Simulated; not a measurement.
Records of electronic-structure calculations.

```json
{"subject": "The energy per atom of Y2SiO5 (C2/c)", "lattice_ang": [[7.2151, -3.3704, -0.0022], [7.2151, 3.3704, -0.0022], [-5.552, 0.0, 8.8242]], "atoms": [["Y", 0.292, 0.7813, 0.9653], ["Y", 0.2187, 0.708, 0.5347], ["Y", 0.708, 0.2187, 0.0347], ["Y", 0.7813, 0.292, 0.4653], ["Y", 0.4814, 0.2354, 0.6646], ["Y", 0.7646, 0.5186, 0.8354], ["Y", 0.5186, 0.7646, 0.3354], ["Y", 0.2354, 0.4814, 0.1646], ["Si", 0.9091, 0.728, 0.6927], ["Si", 0.272, 0.0909, 0.8073], ["Si", 0.0909, 0.272, 0.3073], ["Si", 0.728, 0.9091, 0.1927], ["O", 0.6131, 0.4223, 0.8974], ["O", 0.5777, 0.3869, 0.6026], ["O", 0.3869, 0.5777, 0.1026], ["O", 0.4223, 0.6131, 0.3974], ["O", 0.731, 0.8679, 0.5633], ["O", 0.1321, 0.269, 0.9367], ["O", 0.269, 0.1321, 0.4367], ["O", 0.8679, 0.731, 0.0633], ["O", 0.8503, 0.5567, 0.6751], ["O", 0.4433, 0.1497, 0.8249], ["O", 0.1497, 0.4433, 0.3249], ["O", 0.5567, 0.8503, 0.1751], ["O", 0.5943, 0.1673, 0.1794], ["O", 0.8327, 0.4057, 0.3206], ["O", 0.4057, 0.8327, 0.8206], ["O", 0.1673, 0.5943, 0.6794], ["O", 0.9075, 0.9127, 0.3588], ["O", 0.0873, 0.0925, 0.1412], ["O", 0.0925, 0.0873, 0.6412], ["O", 0.9127, 0.9075, 0.8588]], "method": "plane-wave PAW DFT, r2SCAN; relaxation of a reference phase for chemical potentials; PAW set soft_1", "program": "unnamed code", "settings": "cutoff 500 eV, 5×5×3 k-mesh, smearing width 0.01 eV, PAW set soft 1", "cost": "1 run, 3.6 min in all on 4 threads of Arm Neoverse V2, shared host (the runs of this entry)", "results": {"formation_energy_from_y_hcp_si_diamond_and_o_o2_molecule": "-3.663 eV/atom", "volume_per_atom_start_and_end": "13.41 and 13.41 Å³", "cell_vectors_at_the_end_lengths": "7.964, 7.964, 10.426 Å"}}
```

[Logs are printed without paths, hosts, clocks, repeated set-up lines and the standing remarks that a program may print on its own settings, such as how far it seeks lower states.]

[Hosts, paths, dates, database ids (printed as entryN), source tags and the programs' standing remarks are cut or masked in the printed files.]
